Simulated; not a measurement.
## The antisite N_Ga in GaN (P6_3mc) at charge 0

How does the lattice of GaN (P6_3mc) respond to N_Ga at charge 0, and which states lie at the filling edge? The model is a cell of 72 host atoms with 1 Ga taken out and 1 N put in.

Calculated with an electronic-structure code; plane-wave PAW DFT, r2SCAN and HSE06; relaxation and single points of a defect supercell.

## Step 1: The structure

The cell holds 72 atoms: 35 Ga and 37 N. Cell: a = 9.549 Å, b = 9.549 Å, c = 10.367 Å, α = 90.0°, β = 90.0°, γ = 120.0°. It derives from GaN (space group P6_3mc). Nearest the centre at fractional (0.444, 0.556, 0.500): N34 at 0.00 Å, N43 at 1.95 Å, N11 at 1.95 Å, N35 at 1.95 Å, N40 at 1.95 Å, Ga9 at 3.18 Å, Ga41 at 3.18 Å, Ga45 at 3.18 Å.

Coordinates:

```xyz
72
Lattice="9.5493 0.0000 0.0000 -4.7746 8.2699 0.0000 0.0000 0.0000 10.3672" Properties=species:S:1:pos:R:3 pbc="T T T"
Ga    1.5915    0.9189    2.5871
Ga    0.0000    1.8377    5.1789
N     1.5915    0.9189    4.5403
N     0.0000    1.8377    1.9485
Ga    1.5915    0.9189    7.7707
Ga    0.0000    1.8377   10.3625
N     1.5915    0.9189    9.7239
N     0.0000    1.8377    7.1321
Ga    0.0000    3.6755    2.5871
Ga   -1.5916    4.5944    5.1789
N     0.0000    3.6755    4.5403
N    -1.5916    4.5944    1.9485
Ga    0.0000    3.6755    7.7707
Ga   -1.5916    4.5944   10.3625
N     0.0000    3.6755    9.7239
N    -1.5916    4.5944    7.1321
Ga   -1.5916    6.4322    2.5871
Ga   -3.1831    7.3510    5.1789
N    -1.5916    6.4322    4.5403
N    -3.1831    7.3510    1.9485
Ga   -1.5916    6.4322    7.7707
Ga   -3.1831    7.3510   10.3625
N    -1.5916    6.4322    9.7239
N    -3.1831    7.3510    7.1321
Ga    4.7747    0.9189    2.5871
Ga    3.1831    1.8377    5.1789
N     4.7747    0.9189    4.5403
N     3.1831    1.8377    1.9485
Ga    4.7747    0.9189    7.7707
Ga    3.1831    1.8377   10.3625
N     4.7747    0.9189    9.7239
N     3.1831    1.8377    7.1321
Ga    3.1832    3.6755    2.5871
N     1.5915    4.5944    5.1789
N     3.1832    3.6755    4.5403
N     1.5915    4.5944    1.9485
Ga    3.1832    3.6755    7.7707
Ga    1.5915    4.5944   10.3625
N     3.1832    3.6755    9.7239
N     1.5915    4.5944    7.1321
Ga    1.5916    6.4322    2.5871
Ga    0.0000    7.3510    5.1789
N     1.5916    6.4322    4.5403
N     0.0000    7.3510    1.9485
Ga    1.5916    6.4322    7.7707
Ga    0.0000    7.3510   10.3625
N     1.5916    6.4322    9.7239
N     0.0000    7.3510    7.1321
Ga    7.9577    0.9189    2.5871
Ga    6.3662    1.8377    5.1789
N     7.9577    0.9189    4.5403
N     6.3662    1.8377    1.9485
Ga    7.9577    0.9189    7.7707
Ga    6.3662    1.8377   10.3625
N     7.9577    0.9189    9.7239
N     6.3662    1.8377    7.1321
Ga    6.3662    3.6755    2.5871
Ga    4.7746    4.5944    5.1789
N     6.3662    3.6755    4.5403
N     4.7746    4.5944    1.9485
Ga    6.3662    3.6755    7.7707
Ga    4.7746    4.5944   10.3625
N     6.3662    3.6755    9.7239
N     4.7746    4.5944    7.1321
Ga    4.7746    6.4322    2.5871
Ga    3.1831    7.3510    5.1789
N     4.7746    6.4322    4.5403
N     3.1831    7.3510    1.9485
Ga    4.7746    6.4322    7.7707
Ga    3.1831    7.3510   10.3625
N     4.7746    6.4322    9.7239
N     3.1831    7.3510    7.1321
```

The host's dielectric constants go in as inputs: (5.84, 5.84, 6.02) for the electrons alone, (10.10, 10.10, 11.18) with the ions, computed on the host (DFPT, PBEsol).

The cell's shortest repeat is 9.5 Å.

## Step 2: Relaxation, r2SCAN

Random displacements of about 0.05 Å break the site symmetry at the start, so that the relaxation can reach a distorted minimum if there is one. Forces are taken at one point at (¼, ¼, ¼).

The input, q0.relax/input.yaml:

```yaml
crystal:
  lattice:
    - [3.18308641, 0.0, 0.0]
    - [-1.5915432, 2.75663369, 0.0]
    - [0.0, 0.0, 5.18358056]
  atoms:
    - { symbol: Ga, position: [0.666667, 0.333333, 0.499108] }
    - { symbol: Ga, position: [0.333333, 0.666667, 0.999108] }
    - { symbol: "N", position: [0.666667, 0.333333, 0.875892] }
    - { symbol: "N", position: [0.333333, 0.666667, 0.375892] }
  supercell: [3, 3, 2]
  defects: [{ substitution: { at: 33, symbol: "N" } }]
basis:
  ecutwfc: 500
  xc_grid: 2
hamiltonian:
  xc: r2scan
kpoints:
  mp_grid: { grid: [1, 1, 1], shift: [0.25, 0.25, 0.25] }
scf:
  occupations: { method: fixed }
  max_iter: 100
output:
  forces: true
  charged_corrections:
    epsilon: [5.84, 5.84, 6.02]
    static_epsilon: [10.1, 10.1, 11.18]
    defect_position: [0.444444, 0.555556, 0.499554]
relax:
  f_tol: 0.02
  max_steps: 60
  random_displacement: { amplitude: 0.05, seed: 2353 }
checkpoint:
  write: "../q0.relax.run"
  compress: false
  write_wavefunctions: true
  write_every: 100000
```

Command:

```console
> dft run input.yaml --threads 32 --pin off --max-ram 84787MiB --backend cuda --events-out ev --progress --plain --runs-dir out --max-vram 78GiB
```

Numbers of over 12 decimals in the logs are rounded to 6 here.

The program printed:

```text
[... repeated set-up lines and file paths are left out, and long positions are rounded to six places ...]
Engine: dft, aarch64-unknown-linux-gnu
Pseudopotentials: kind: paw
Pseudopotential: Ga, paw, valence charge 13, recommended cutoff 500 eV (meta_gga), Ga.paw
Pseudopotential: N, paw, valence charge 5, recommended cutoff 500 eV (meta_gga), N.paw
Functional definition: r2SCAN
  parameter k0 = 0.174
  parameter k1 = 0.065
  parameter a1 = 4.9479
  exchange = r2scan_x(k0 = k0, k1 = k1, a1 = a1)
  correlation = r2scan_c
[...]
Crystal: 72 atoms, lattice volume = 818.710 Å³
Basis set: ecut = 500 eV, 20899 PW (Γ), exchange–correlation on 144×144×160 points (8 copies of the dense FFT grid, shifted against one another)
Bands: 392, of which v1, the nominal top of the filled ones, is band 320 counted from 1 (319 counted from 0)
Symmetry: 1 space group operations
k-points: 1
Non-local potential: Ga, projectors of the file, l = 0: 2, l = 1: 2, l = 2: 3, l = 3: 1
Non-local potential: N, projectors of the file, l = 0: 2, l = 1: 2, l = 2: 1
PAW form: soft (Blöchl's): semilocal exchange-correlation on the pseudo side does not see the compensation charge
PAW frozen core: Ga, regenerated for the run's functional (the file was generated under x = pbe(κ = 0.804, μ = 0.219515), c = pbe(β = 0.066725))
PAW frozen core: N, regenerated for the run's functional (the file was generated under x = pbe(κ = 0.804, μ = 0.219515), c = pbe(β = 0.066725))
PAW one-centre angular grid: Ga, 590 points (default); XC on 160 Gauss nodes
PAW one-centre angular grid: N, 302 points (default); XC on 160 Gauss nodes
Initial density: superposition of atomic densities (neutral atoms: chi_scale 0, normalization atom), corrected by the library's trained network
Initial wavefunctions: pseudopotential atomic-orbital guess
[...]
Functional: x = r2scan, c = r2scan; τ floored in thin density (d = 2e-4 eV/Å³)
SCF iter   1: F=—  HF=-146934.189708 eV  |Δ(HF+E_count)|=         —  Δρ=1.32e-2  dr2=6.29e-1  dr2_τ=3.25e0  Hψ=1133
preconditioner: auto → Resta (q_TF=auto, 2.619 Å⁻¹)  ε∞=4.5  [insulator: Δε(μ)=1.941 eV  Ē_g=17.437 eV  n_scr=236 (ndim 8)  ℏωp=32.8 eV  f_vac=0.008  ε∞_Penn≈4.5]
SCF iter   2: F=—  HF=-146935.252012 eV  |Δ(HF+E_count)|=    1.06e0  Δρ=6.00e-3  dr2=2.03e-1  dr2_τ=2.14e-2  Hψ=752
[...]
SCF iter   9: F=-146935.238304 eV  HF=-146935.238304 eV  |Δ(HF+E_count)|=   3.67e-6  Δρ=7.38e-6  dr2=3.46e-7  dr2_τ=2.81e-8  Hψ=1149
SCF 1 converged in 9 iterations: F = -146935.238304 eV  dr2 = 3.46e-7
  greatest PAW one-centre occupation: 0.995 electrons in one spin orbital (limit 2), on the Ga atom at site 61 (counted from 0), in its partial waves of l = 2
relax step   1: F+E_penalty+E_count = -146935.23830396 eV  Δ(F+E_penalty+E_count) = +0.000e0 eV  max|allowed force component| = 1.677e0 eV/Å  Δτ_max = 0.0000 Å  (9 SCF iters, dr2 threshold 1.00e-5 eV, accepted)
[... the SCF cycles and remarks between the steps are left out from here to the last step ...]
relax step   2: F+E_penalty+E_count = -146936.45326506 eV  Δ(F+E_penalty+E_count) = -1.215e0 eV  max|allowed force component| = 8.230e-1 eV/Å  Δτ_max = 0.0602 Å  (7 SCF iters, dr2 threshold 1.00e-4 eV, accepted)
relax step   3: F+E_penalty+E_count = -146937.04900431 eV  Δ(F+E_penalty+E_count) = -5.957e-1 eV  max|allowed force component| = 9.551e-1 eV/Å  Δτ_max = 0.2000 Å  (8 SCF iters, dr2 threshold 4.23e-5 eV, accepted)
relax step   4: F+E_penalty+E_count = -146937.19327989 eV  Δ(F+E_penalty+E_count) = -1.443e-1 eV  max|allowed force component| = 9.848e-1 eV/Å  Δτ_max = 0.1412 Å  (7 SCF iters, dr2 threshold 1.00e-4 eV, accepted)
relax step   5: F+E_penalty+E_count = -146937.41920375 eV  Δ(F+E_penalty+E_count) = -2.259e-1 eV  max|allowed force component| = 1.680e0 eV/Å  Δτ_max = 0.1970 Å  (7 SCF iters, dr2 threshold 1.00e-4 eV, accepted)
relax step   6: F+E_penalty+E_count = -146937.52896923 eV  Δ(F+E_penalty+E_count) = -1.098e-1 eV  max|allowed force component| = 7.312e-1 eV/Å  Δτ_max = 0.0734 Å  (6 SCF iters, dr2 threshold 1.00e-4 eV, accepted)
relax step   7: F+E_penalty+E_count = -146937.58026205 eV  Δ(F+E_penalty+E_count) = -5.129e-2 eV  max|allowed force component| = 9.130e-1 eV/Å  Δτ_max = 0.2000 Å  (7 SCF iters, dr2 threshold 1.00e-4 eV, accepted)
relax step   8: F+E_penalty+E_count = -146937.63153817 eV  Δ(F+E_penalty+E_count) = -5.128e-2 eV  max|allowed force component| = 2.327e-1 eV/Å  Δτ_max = 0.0669 Å  (6 SCF iters, dr2 threshold 1.00e-4 eV, accepted)
relax step   9: F+E_penalty+E_count = -146937.64063324 eV  Δ(F+E_penalty+E_count) = -9.095e-3 eV  max|allowed force component| = 2.470e-1 eV/Å  Δτ_max = 0.0180 Å  (7 SCF iters, dr2 threshold 3.52e-6 eV, accepted)
relax step  10: F+E_penalty+E_count = -146937.76845390 eV  Δ(F+E_penalty+E_count) = -1.278e-1 eV  max|allowed force component| = 8.676e-1 eV/Å  Δτ_max = 0.1528 Å  (9 SCF iters, dr2 threshold 3.96e-6 eV, accepted)
relax step  11: F+E_penalty+E_count = -146937.88034859 eV  Δ(F+E_penalty+E_count) = -1.119e-1 eV  max|allowed force component| = 8.737e-1 eV/Å  Δτ_max = 0.0992 Å  (7 SCF iters, dr2 threshold 1.00e-4 eV, accepted)
relax step  12: F+E_penalty+E_count = -146937.93191487 eV  Δ(F+E_penalty+E_count) = -5.157e-2 eV  max|allowed force component| = 1.524e0 eV/Å  Δτ_max = 0.1952 Å  (7 SCF iters, dr2 threshold 1.00e-4 eV, accepted)
relax step  13: F+E_penalty+E_count = -146937.55928379 eV  Δ(F+E_penalty+E_count) = +3.726e-1 eV  max|allowed force component| = 3.996e0 eV/Å  Δτ_max = 0.2000 Å  (7 SCF iters, dr2 threshold 1.00e-4 eV, rejected (line search))
relax step  14: F+E_penalty+E_count = -146938.07762735 eV  Δ(F+E_penalty+E_count) = -1.457e-1 eV  max|allowed force component| = 6.482e-1 eV/Å  Δτ_max = 0.1000 Å  (10 SCF iters, accepted)
relax step  15: F+E_penalty+E_count = -146938.09567041 eV  Δ(F+E_penalty+E_count) = -1.804e-2 eV  max|allowed force component| = 8.245e-2 eV/Å  Δτ_max = 0.0537 Å  (6 SCF iters, dr2 threshold 7.60e-5 eV, accepted)
relax step  16: F+E_penalty+E_count = -146938.09517606 eV  Δ(F+E_penalty+E_count) = +4.944e-4 eV  max|allowed force component| = 1.811e-1 eV/Å  Δτ_max = 0.0254 Å  (8 SCF iters, dr2 threshold 4.25e-7 eV, rejected (line search))
[...]
SCF iter   1: F=—  HF=-146938.093526 eV  |Δ(HF+E_count)|=         —  Δρ=1.06e-3  dr2=3.66e-3  dr2_τ=8.21e-3  Hψ=993
[...]
SCF iter   7: F=-146938.097425 eV  HF=-146938.097425 eV  |Δ(HF+E_count)|=   1.04e-7  Δρ=2.82e-6  dr2=6.95e-8  dr2_τ=8.17e-9  Hψ=1320
SCF 17 converged in 7 iterations: F = -146938.097425 eV  dr2 = 6.95e-8
relax step  17: F+E_penalty+E_count = -146938.09742467 eV  Δ(F+E_penalty+E_count) = -1.754e-3 eV  max|allowed force component| = 1.767e-2 eV/Å  Δτ_max = 0.0109 Å  (7 SCF iters, accepted)
[...]
NSCF: frozen V_eff on 1 k-points
the band table was solved once a step of the walk had ended and its energy, with any forces and stress, was formed, with the checks that follow a solve (1891 applications of the Hamiltonian). They found nothing against the state; [...]
[...]
iter 1 solved again at ethr=1.11e-11 eV; its pass at ethr=3.10e-3 eV (dr2=7.11e-8 eV) is discarded
SCF iter   1: F=—  HF=-146938.097425 eV  |Δ(HF+E_count)|=         —  Δρ=2.82e-6  dr2=6.95e-8  dr2_τ=8.17e-9  Hψ=1408
[...]
SCF iter   2: F=-146938.097425 eV  HF=-146938.097425 eV  |Δ(HF+E_count)|=   1.46e-9  Δρ=1.22e-6  dr2=1.36e-8  dr2_τ=2.97e-9  Hψ=1145
SCF 18 converged in 2 iterations: F = -146938.097425 eV  dr2 = 1.36e-8
[...]
NSCF: frozen V_eff on 1 k-points
the band table was solved once a step of the walk had ended and its energy, with any forces and stress, was formed, with the checks that follow a solve (1479 applications of the Hamiltonian). They found nothing against the state; [...]
SCF converged after 2 iterations
Free energy (F): -146938.097425 eV
Harris-Foulkes:  -146938.097425 eV  (|F-HF|=1.75e-10)
Internal energy: -146938.097425 eV  (E = F + TS)
E sigma→0 (E₀):  -146938.097425 eV
Fermi energy:    9.965750 eV
--- Per-component energies (eV) ---
  E_band       = -650.359202
  E_kinetic    = 8902.608396
  E_local      = -69736.434999  (includes V_loc(G=0)·N_el)
  E_nonlocal   = 16767.587927
  E_hartree    = 32091.700647
  E_xc         = -4378.936828
  E_vxc        = -5194.295542  (∫ρ·V_xc dr)
  E_paw        = -75056.439501  (= ΣΔE_a)
  E_vpaw       = -15858.538602  (= ΣTr[D̂ρ^β])
  E_aug_tail   = -0.000755  (compensation charges beyond the density's cutoff)
  E_vtau       = 285.314223  (kinetic-family band-sum trace: ∫τ·v_τ [+ j·A + Jᵃ·Aᵃ] dr)
  E_ewald      = -55504.230978
  E_core_change = -23.951335  (= ΣΔE_core)
  E_smearing   = -0.000000  (= −TS)
  E_closure    = 0.000000  (closes the sum)
  Σ components = -146938.097425   (vs F -146938.097425, Δ=0.00e0)
--- Forces (eV/Å), atoms counted from 1 ---
  atom   1  Ga     0.00516710    -0.00200329    -0.00360555
  atom   2  Ga     0.00460516    -0.00981907    -0.00059088
  [... 4 atoms left out ...]
  [... 66 more lines of this table ...]
  max |Σ_I F_I| component: 6.33e-3 eV/Å
--- Band table (eV) ---
  k-point 0: bands = ["-13.5627", "-7.3704", "-7.1808", "-7.1334", "-7.0597", "-6.9583", "-6.8837", "-6.8525", "-6.7914", "-6.7655", [... rest cut ...]
--- Relaxed structure (17 steps of the walk, 15 accepted, 0 SCFs on fresh bases) ---
  F+E_penalty+E_count = -146938.09742467 eV   max|allowed force component| = 1.767e-2 eV/Å
  atoms:
    - { symbol: Ga, position: [0.222332, 0.109968, 0.250071] }
    - { symbol: Ga, position: [0.118697, 0.228930, 0.499999] }
    [... 4 atoms left out ...]
  [... 66 more lines of this table ...]
```

It took 12 s on 1 × NVIDIA GB200 with 32 threads of Arm Neoverse V2, shared host; peak memory 1.8 GiB; 48 s of CPU time.

Relaxation path:

```
step  energy less that of the first step (eV)  largest force component (eV/Å)
   1                                   0.0000                          1.6770
   2                                  -1.2150                          0.8230
   3                                  -1.8107                          0.9551
   4                                  -1.9550                          0.9848
   5                                  -2.1809                          1.6803
   6                                  -2.2907                          0.7312
   7                                  -2.3420                          0.9130
   8                                  -2.3932                          0.2327
   9                                  -2.4023                          0.2470
  10                                  -2.5302                          0.8676
  11                                  -2.6420                          0.8737
  12                                  -2.6936                          1.5237
  13                                  -2.3210                          3.9955
  14                                  -2.8393                          0.6482
  15                                  -2.8574                          0.0825
  16                                  -2.8569                          0.1811
  17                                  -2.8591                          0.0177
```

Relaxation steps 13, 16 were tried and not accepted.

The atoms that moved most (Å, from the sites as typed, ahead of the random displacement, the mean shift of all atoms taken out):

```
atom      dx      dy      dz  length
 N34  -0.010   0.510  -0.170   0.538
Ga41  -0.002  -0.050  -0.252   0.257
 N43  -0.052  -0.220   0.036   0.229
Ga42  -0.169   0.074   0.081   0.202
Ga66   0.164   0.080   0.083   0.200
 N40   0.000   0.028   0.196   0.198
 N35   0.133  -0.062  -0.077   0.166
 N11  -0.116  -0.052  -0.064   0.142
```

The largest force component ends at 0.0177 eV/Å, within the tolerance of 0.02 eV/Å. The energy fell by 2.86 eV, counted from the randomly displaced start.

Neighbours of N34 at the end:

```
atom  distance (Å)
 N43         1.189
 N11         2.315
 N35         2.352
 N40         2.369
Ga42         2.918
Ga66         2.931
Ga41         2.963
Ga45         3.092
```

Among the atoms that came to bonding distance: N43–N34 1.19 Å (from 1.95).

## Step 3: Single point

The relaxed structure is kept and the sampling changed to a 2×2×2 shifted mesh. This run also reports how far each state near the gap is spread.

The sampling is now a 2×2×2 shifted mesh.

The input, q0.semi/input.yaml:

```yaml
crystal:
  checkpoint: "../q0.relax.run"
  host: checkpoint
basis:
  ecutwfc: 500
  xc_grid: 2
hamiltonian:
  xc: r2scan
kpoints:
  mp_grid: { grid: [2, 2, 2], shift: [0.5, 0.5, 0.5] }
scf:
  occupations: { method: fixed }
  max_iter: 100
output:
  forces: true
  charged_corrections:
    epsilon: [5.84, 5.84, 6.02]
    static_epsilon: [10.1, 10.1, 11.18]
    defect_position: [0.444444, 0.555556, 0.499554]
  eigenvalues: true
  eigenstates: { localisation: true }
checkpoint:
  read: "../q0.relax.run"
  write: "../q0.semi.run"
  compress: false
  write_wavefunctions: false
  write_every: 100000
```

The program printed:

```text
[...]
crystal.checkpoint: the structure is that of <dir>, a `relax` run, at its step 17: its result, under r2scan at a charge of 0 e; 72 atoms read, 0 with a starting moment; crystal.structure_sha256 for this input is
[...]
device memory: the entry about to start is reckoned to put 14.6 GiB on a device that reports 172.7 GiB free (of which the cap on the GPU budget leaves the run 78.0 GiB)
GPU FFT provider: cuFFT
GPU libraries: cuBLAS 13.8.1, cuFFT 12.4.0, cuSOLVER 12.3.2
GPU matrix products: emulated (plane waves: as basis.precision tells), large ones in fixed point in workspaces of 1.00 GiB
Crystal: 72 atoms, lattice volume = 818.710 Å³
Basis set: ecut = 500 eV, 20899 PW (Γ), exchange–correlation on 144×144×160 points (8 copies of the dense FFT grid, shifted against one another)
Bands: 392, of which v1, the nominal top of the filled ones, is band 320 counted from 1 (319 counted from 0)
Symmetry: 1 space group operations
[...]
k-points: 4 of 8 (time reversal used)
[...]
Stability of the state it starts from, as read at its close in the unpolarized treatment: not read negative (Ritz values of 1 − χ₀K, real part plus size of imaginary part, from 1.0 to 1.1, by its mixing steps under no symmetry)
[...]
GPU buffer pool allocated for 414720 grid points (all kernels)
GPU transforms: local potential: pruned to the plane-wave sphere, on 72×72×75; band sums: pruned to the plane-wave sphere, on 72×72×80
[...]
SCF iter   8: F=-146936.501503 eV  HF=-146936.501503 eV  |Δ(HF+E_count)|=   1.19e-7  Δρ=2.85e-6  dr2=6.26e-8  dr2_τ=7.60e-9  Hψ=8353
SCF 1 converged in 8 iterations: F = -146936.501503 eV  dr2 = 6.26e-8
[...]
SCF converged after 8 iterations
Free energy (F): -146936.501503 eV
[...]
Internal energy: -146936.501503 eV  (E = F + TS)
E sigma→0 (E₀):  -146936.501503 eV
Fermi energy:    9.977800 eV
[...]
--- Forces (eV/Å), atoms counted from 1 ---
  atom   1  Ga    -0.01993833     0.01002986    -0.00279307
  atom   2  Ga    -0.03304251     0.01703648    -0.03557968
  [... 4 atoms left out ...]
  [... 66 more lines of this table ...]
  max |Σ_I F_I| component: 6.44e-3 eV/Å
--- Band table (eV) ---
[...]
```

Wall time 2.9 s (1 × NVIDIA GB200 with 32 threads); peak memory 1.8 GiB; 23 s of CPU time.

In the SCF lines HF is the Harris–Foulkes energy and dr2 the Hartree energy of the density residual, in eV; the loop may stop once dr2 is under the threshold and the program's other checks hold. Hψ counts applications of the Hamiltonian.

Under r2SCAN at a 2×2×2 shifted mesh the largest force component on this structure is 0.22 eV/Å, so it isn't at rest in these settings.

States next to the filling edge at the first k-point, on the run's own zero (eigenstates.tsv). The participation number counts the atoms that a state is spread over, of 72; bands count from 0.

```
spin  band  energy (eV)  occupation  participation  largest share on  share
both   314        8.713        2.00           39.6               N35   0.06
both   315        8.818        2.00           39.3               N35   0.05
both   316        8.912        2.00           41.9               N11   0.05
both   317        9.228        2.00           11.1               N11   0.24
both   318        9.427        2.00           11.6               N35   0.20
both   319        9.978        2.00            7.2               N40   0.22
both   320       11.605        0.00            5.4               N34   0.37
both   321       11.851        0.00            5.1               N34   0.38
both   322       13.164        0.00           65.5              Ga66   0.03
both   323       13.913        0.00           58.0              Ga42   0.03
both   324       13.973        0.00           58.4              Ga66   0.04
```

Under r2SCAN at the first k-point of a 2×2×2 shifted mesh, the highest filled state is spread over 7 of 72 atoms, and the lowest empty one, 1.63 eV above it, is spread over 5 of 72 atoms.

[end of part 1 of 2]

[Logs are printed without paths, hosts, clocks, repeated set-up lines and the standing remarks that a program may print on its own settings, such as how far it seeks lower states.]

[Hosts, paths, dates, database ids (printed as entryN), source tags and the programs' standing remarks are cut or masked in the printed files.]

[A defect's name tells the site on which it was built; relaxed atoms can leave that site.]

[For some hosts the program warned that the k-mesh of the response run may be too coarse for force constants and the static dielectric constant; such warnings are not shown here.]
